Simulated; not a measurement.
# Screening in LaNbO4 (C2/c)

How strongly does LaNbO4 (C2/c) screen? Routes: perturbation theory, a sum over states and the RPA step of G0W0.

Main program and level: unnamed code; linear response on LDA, plane waves, PAW.

Report form: the programs' logs are mostly left out.

## 1. Starting point

The structure is monoclinic, space group C2/c (No. 15). Conventional cell: a = 7.342 Å, b = 11.519 Å, c = 5.201 Å, α = 90.00°, β = 130.91°, γ = 90.00°. La has 8 O at 2.45 to 2.55 Å nearest. Nearest to Nb lie 4 O at 1.85 to 1.91 Å. O has 1 Nb at 1.85 Å and 2 La at 2.45 to 2.52 Å nearest. Nearest to O lie 2 Nb at 1.91 to 2.50 Å and 2 La at 2.49 to 2.55 Å. Farther neighbours and most contacts between anions are not listed.

Geometry: measured cell, ions relaxed with LDA. The runs that relaxed it are not among those shown. Spin-orbit coupling is left out unless a step names it. The default PAW set here is soft_2. Its files were made with PBE.

## 2. Response to a homogeneous field

ε∞ sets how strongly the crystal screens. Perturbation theory gives it with local fields and without a sum over empty bands.

This step: dielectric response by perturbation theory, LDA, plane waves, PAW.

Input file input.yaml:

```yaml
crystal:
  lattice:
    - [3.6708003299, -5.7595, 0.0]
    - [3.6708003299, 5.7595, 0.0]
    - [-3.4059400324, 0.0, 3.931042379]
  atoms:
    - { symbol: La, position: [0.6299844719, 0.3700155281, 0.25] }
    - { symbol: La, position: [0.3700155281, 0.6299844719, 0.75] }
    - { symbol: Nb, position: [0.1021045416, 0.8978954584, 0.25] }
    - { symbol: Nb, position: [0.8978954584, 0.1021045416, 0.75] }
    - { symbol: O, position: [0.0552478889, 0.6492337013, 0.3415243402] }
    - { symbol: O, position: [0.3507662987, 0.9447521111, 0.1584756598] }
    - { symbol: O, position: [0.9447521111, 0.3507662987, 0.6584756598] }
    - { symbol: O, position: [0.6492337013, 0.0552478889, 0.8415243402] }
    - { symbol: O, position: [0.7953590848, 0.7316029856, 0.8130016407] }
    - { symbol: O, position: [0.2683970144, 0.2046409152, 0.6869983593] }
    - { symbol: O, position: [0.2046409152, 0.2683970144, 0.1869983593] }
    - { symbol: O, position: [0.7316029856, 0.7953590848, 0.3130016407] }
kpoints:
  mp_grid: { grid: [4, 4, 6] }
hamiltonian:
  xc: lda
scf:
  occupations: { method: fixed }
dielectric: {}
```

Started as:

```bash
$ dft run input.yaml --threads 24 --pin off --max-ram 82944MiB --backend cuda --events-out ev --progress --plain --runs-dir out --devices 1 --max-vram 78GiB
```

Run time: 8.4 s. Hardware: 1 × NVIDIA GB200 (shared by 2 runs) with 24 threads of Arm Neoverse V2, shared host; peak memory 2.4 GiB.

One over ε∞ averages 0.21, somewhat under the quarter of exact exchange in PBE0.

High-frequency dielectric tensor:

```
 5.00  0.00 -0.20
 0.00  4.62  0.00
-0.20  0.00  4.88
```

Born effective charge (e), principal values of the symmetric part by kind of site:

```
atom  atoms with these values    low  middle   high   mean
 La1                        2   4.32    4.42   5.05   4.60
 Nb3                        2   4.61    5.06   6.45   5.37
  O5                        4  -4.33   -1.98  -1.14  -2.48
  O9                        4  -3.89   -1.85  -1.77  -2.50
```

In full for La1:

```
4.86 0.00 0.05
0.00 4.32 0.00
0.52 0.00 4.61
```

## 3. Independent-particle spectrum

The independent-particle spectrum shows where the oscillator strength lies, before excitons and local fields.

This step: independent-particle optics on LDA, plane waves, PAW.

input.yaml: that of step 2 with these lines changed.

```diff
@@ -19,3 +19,3 @@
 kpoints:
-  mp_grid: { grid: [4, 4, 6] }
+  mp_grid: { grid: [6, 6, 6] }
 hamiltonian:
@@ -24,2 +24,4 @@
   occupations: { method: fixed }
-dielectric: {}
+  n_extra_bands: 113
+output:
+  optics: { e_range: [0, 25], de: 0.1, sigma: 0.2 }
```

It took 9.4 s on 1 × NVIDIA GB200 (shared by 2 runs) with 24 threads; peak memory 6.2 GiB.

Numbers from this step:

| Quantity | Value |
| --- | --- |
| ε∞ without local fields (xx, yy, zz) | 5.502, 5.114, 5.401 |
| electrons in the f-sum (xx, yy, zz) | 71.63, 71.68, 71.83 |
| bands in the explicit sum (the static value is completed to all bands) | 161 |

The sum gives ε∞ = 5.50, 5.11 and 5.40 without local fields.

The ε₂ has structure finer than the step of the table below, so its rows give means over 0.5 eV, whole bins alone (the curve runs from 0 to 25 eV). Peaks (eV: height): xx 4.80: 7.07, 8.30: 7.98, 19.90: 2.45; yy 5.00: 5.88, 8.60: 6.94, 21.00: 2.60; zz 5.30: 6.91, 7.90: 7.86, 19.60: 2.50.

Independent particles, no local fields, Gaussian width 0.2 eV. ε₂ against photon energy; means over each step:

```
photon energy (eV)      xx      yy      zz
               3.0       0       0       0
               3.5  0.0161  8.8e-4  0.0461
               4.0    1.16   0.339    1.22
               4.5    5.08    3.10    4.02
               5.0    6.37    5.60    5.66
               5.5    5.75    5.26    6.20
               6.0    5.42    4.71    5.26
               6.5    5.23    4.88    5.67
               7.0    5.48    5.38    6.52
               7.5    6.38    5.61    7.26
               8.0    7.42    6.10    7.67
               8.5    7.65    6.82    6.04
               9.0    6.54    6.56    5.01
               9.5    5.44    5.46    4.52
              10.0    4.51    4.62    4.00
              10.5    3.36    4.02    3.60
              11.0    2.59    2.96    2.64
              11.5    1.96    2.16    2.08
              12.0    1.55    1.76    1.63
              12.5    1.20    1.51    1.42
              13.0   0.972    1.20    1.10
              13.5   0.865   0.924   0.953
              14.0    1.06   0.913   0.872
              14.5    1.12   0.915   0.938
              15.0    1.02   0.909   0.928
              15.5   0.986   0.926   0.943
              16.0   0.980    1.02    1.09
              16.5    1.15    1.36    1.25
              17.0    1.23    1.46    1.35
              17.5    1.59    1.45    1.45
              18.0    1.66    1.70    1.84
              18.5    1.83    1.63    2.18
              19.0    1.77    1.72    2.11
              19.5    2.05    2.03    2.39
              20.0    2.40    2.30    2.34
              20.5    2.03    2.22    2.21
              21.0    1.87    2.48    1.91
              21.5    1.94    2.29    1.80
              22.0    1.89    2.43    2.10
              22.5    2.13    1.86    2.07
              23.0    1.72    1.20    1.54
              23.5    1.08   0.963    1.02
              24.0   0.893   0.915   0.858
              24.5   0.714   0.860   0.773
```

Independent particles, no local fields, Gaussian width 0.2 eV. Table of loss function by photon energy; read off at these points:

```
photon energy (eV)       xx       yy      zz
              3.00        0        0       0
              3.50   2.4e-5        0  1.4e-4
              4.00  0.00922  0.00244  0.0121
              4.50   0.0399   0.0293  0.0416
              5.00   0.0830   0.0718  0.0578
              5.50   0.0967   0.0909  0.0988
              6.00    0.104    0.108   0.101
              6.50    0.111    0.101  0.0936
              7.00    0.111    0.111   0.107
              7.50    0.108    0.125   0.112
              8.00    0.115    0.124   0.123
              8.50    0.127    0.130   0.169
              9.00    0.151    0.150   0.199
              9.50    0.181    0.182   0.219
             10.00    0.192    0.211   0.249
             10.50    0.247    0.229   0.253
             11.00    0.312    0.275   0.331
             11.50    0.376    0.384   0.410
             12.00    0.528    0.494   0.552
             12.50    0.728    0.625   0.669
             13.00     1.02    0.803   0.920
             13.20     1.10    0.937   0.984
             13.30     1.11     1.01   0.983
             13.50     1.01     1.07   0.972
             14.00    0.652    0.812   0.808
             14.50    0.677    0.715   0.619
             15.00    0.653    0.574   0.544
             15.50    0.573    0.453   0.426
             16.00    0.436    0.370   0.357
             16.50    0.411    0.331   0.370
             17.00    0.349    0.396   0.339
             17.50    0.344    0.385   0.315
             18.00    0.372    0.349   0.291
             18.50    0.388    0.420   0.331
             19.00    0.405    0.354   0.373
             19.50    0.346    0.331   0.344
             20.00    0.377    0.363   0.407
             20.50    0.493    0.406   0.450
             21.00    0.504    0.363   0.526
             21.50    0.500    0.443   0.538
             22.00    0.520    0.400   0.465
             22.50    0.464    0.467   0.477
             23.00    0.479    0.648   0.503
             23.50    0.763    0.972   0.839
             24.00    0.963     1.05    1.05
             24.50     1.34     1.16    1.27
             25.00     1.50     1.22    1.31
```

## 4. RPA screening from the G0W0 run

Now the one-shot GW correction: screening in the RPA, then the self-energy of the levels asked for.

This step: G0W0 on LDA, plane waves, PAW.

input.yaml: that of step 3 with these lines changed.

```diff
@@ -19,3 +19,3 @@
 kpoints:
-  mp_grid: { grid: [6, 6, 6] }
+  mp_grid: { grid: [4, 4, 4] }
 hamiltonian:
@@ -24,4 +24,7 @@
   occupations: { method: fixed }
-  n_extra_bands: 113
-output:
-  optics: { e_range: [0, 25], de: 0.1, sigma: 0.2 }
+gw:
+  n_empty_bands: 763
+  ecut_chi: 160.0
+  qp_bands: [v4, c4]
+  qp_kpoints: band_edges
+  screening: { model: contour_deformation }
```

Elapsed: 61 s, on 1 × NVIDIA GB200 (shared by 2 runs) with 24 threads; peak memory 4.4 GiB; 3 min of CPU time.

Numbers from this step:

```
bands summed                                 : 811
RPA ε∞ on this mesh (eigenvalues)            : 4.487, 4.595, 4.996
plane waves in the screening matrix          : 749
G0W0 gap on the mesh                         : 5.364 eV
k of the valence top                         : 0, 0, 0
k of the conduction bottom                   : -0.5, -0.5, 0
starting gap on the mesh                     : 3.660 eV
least direct G0W0 gap on the computed points : 5.509 eV
```

The gap on the mesh goes from 3.66 eV to 5.36 eV, a correction of +1.70 eV. Between the two edge states, bare exchange in place of the xc potential would open the gap by 11.09 eV, and correlation takes back 9.39 eV.

Mean over the mesh in bins of 0.25 1/Å. The static inverse dielectric function, diagonal by length of q+G:

length of q+G (Å⁻¹), static inverse dielectric function, diagonal and a bar from the least value:
```
     0.31      0.230 
     0.50      0.256 #
     0.74      0.300 ###
     1.25      0.420 ########
     1.50      0.487 ##########
     1.76      0.552 #############
     2.01      0.610 ###############
     2.26      0.661 #################
     2.75      0.746 #####################
     3.00      0.779 ######################
     3.25      0.807 #######################
     3.50      0.830 ########################
     3.75      0.851 #########################
     4.00      0.869 ##########################
     4.51      0.899 ###########################
     4.75      0.912 ############################
     5.00      0.924 ############################
     5.25      0.935 #############################
     5.50      0.945 #############################
     6.00      0.961 ##############################
     6.25      0.967 ##############################
     6.43      0.971 ##############################
```

## 5. The values together

Times are wall times on 1 × NVIDIA GB200 (shared by 2 runs) with 24 threads of Arm Neoverse V2, shared host, good to a factor of about two.

```
                                          method   mesh  ε∞, low  middle  high  mean   time
perturbation theory (local fields and xc kernel)  4×4×6     4.62    4.73  5.15  4.83  8.4 s
               sum over states (no local fields)  6×6×6     5.11    5.40  5.50  5.34  9.4 s
           RPA with local fields, on the GW mesh  4×4×4     4.49    4.59  5.00  4.69   61 s
```

## 6. Results

| Quantity | Value |
| --- | --- |
| perturbation theory (local fields and xc kernel) | 4.62, 4.73, 5.15 |
| sum over states (no local fields) | 5.11, 5.40, 5.50 |
| RPA with local fields, on the GW mesh | 4.49, 4.59, 5.00 |

In words: Mean Born effective charge: La1 4.60, Nb3 5.37, O5 -2.48, O9 -2.50 e. The most distinct maxima of the ε₂ (xx) lie at 4.8, 8.3 and 19.9 eV, the highest at 8.3 eV. The loss function (xx) has a distinct peak at 13.3 eV. The sum without local fields gives 5.34 in the mean against 4.83 by perturbation theory; local fields lower ε∞ and the xc kernel gives part of it back, though the sum also carries the error of its own mesh. The RPA values on the 4×4×4 mesh average 0.97 times those of perturbation theory (means 4.69 and 4.83). Without the xc kernel RPA should lie a little lower, and the mean does, by little. LDA usually puts the gap too low, which tends to raise ε∞. Ions are clamped, so the lattice part of the static constant is not in these numbers.

[Paths, hosts, dates, memory and timing lines, banners, echoed tables and standing remarks are left out of the program output.]

[Logs are printed without paths, hosts, clocks, repeated set-up lines and the standing remarks that a program may print on its own settings, such as how far it seeks lower states.]

[Runs of the session that timed out or met a known fault of the program may be left out.]

[Cells called generated may have been cut or substituted from an entry of the Crystallography Open Database or the Materials Project.]

[Hosts, paths, dates, database ids (printed as entryN), source tags and the programs' standing remarks are cut or masked in the printed files.]
